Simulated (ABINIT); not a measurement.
BaTiO3 (P4mm), treated twice.

```
Ba Ti O
1.0
     3.99048    0.00000    0.00000
     0.00000    3.99048    0.00000
     0.00000    0.00000    4.02303
Ba Ti O
1 1 3
Direct
  0.00000 0.00000 0.00000
  0.50000 0.50000 0.52200
  0.50000 0.50000 0.97900
  0.50000 0.00000 0.48800
  0.00000 0.50000 0.48800
```

The cell and positions come from the Crystallography Open Database and are kept as given unless a step says otherwise. Spin-orbit coupling is left out unless a run names it.

The first (ABINIT, G0W0 on PBE, norm-conserving files, 2×2×2 mesh, 120 bands, screening to 106.1 eV, Godby-Needs plasmon pole) moved the gap on the mesh from 1.85 eV to 3.33 eV.

Q: What gap does the second give (ABINIT, G0W0 on PBE, norm-conserving files, 2×2×2 mesh, 120 bands, screening to 106.1 eV, contour deformation)?

3.35 eV, that is +0.01 eV from the first. These two treatments agree here; that need not hold for other pole counts or grids.

The 2×2×2 mesh is coarse for this cell, which bears on the long-range parts of exchange and screening.

The many-body steps are scalar-relativistic: spin-orbit coupling is not in them.

Measured cost of this study's runs, whether or not they are used above (ABINIT, PBE, BaTiO3, 5 atoms, cutoff 38 Ha), on shared hosts:

| run | k-mesh | bands | screening cutoff | frequencies | hardware | wall time |
| --- | --- | --- | --- | --- | --- | --- |
| SCF | 6×6×6 | – | – | – | 8 MPI ranks of Arm Neoverse V2 | 36 s |
| states at fixed density | 2×2×2 | 132 | – | – | 6 MPI ranks of Arm Neoverse V2 | 22 s |
| screening | 2×2×2 | 120 | 3.9 Ha | plasmon pole | 8 MPI ranks of Arm Neoverse V2 | 9.8 s |
| G0W0 self-energy | 2×2×2 | 120 | 3.9 Ha | plasmon pole | 8 MPI ranks of Arm Neoverse V2 | 15 s |
| screening | 2×2×2 | 120 | 3.9 Ha | – | 8 MPI ranks of Arm Neoverse V2 | 20 s |
| G0W0 self-energy | 2×2×2 | 120 | 3.9 Ha | contour deformation | 8 MPI ranks of Arm Neoverse V2 | 12 s |

Each time is that of one step. Some steps read the files of earlier runs, which need not all be listed here.

[Paths, hosts, dates, memory and timing lines, banners, echoed tables and standing remarks are left out of the program output.]

[Logs are printed without paths, hosts, clocks, repeated set-up lines and the standing remarks that a program may print on its own settings, such as how far it seeks lower states.]

[Runs of the session that timed out or met a known fault of the program may be left out.]

[Hosts, paths, dates, database ids (printed as entryN), source tags and the programs' standing remarks are cut or masked in the printed files.]

[G0W0 gaps are taken among the corrected bands and points alone; a level outside them can change the order at an edge.]

[Where the unnamed code stands beside ABINIT at settings called matched, ABINIT's density can come from a denser mesh and the files from another edition; pairs whose starting gaps differed by over 0.03 eV were left out, so agreement reads better than it is.]
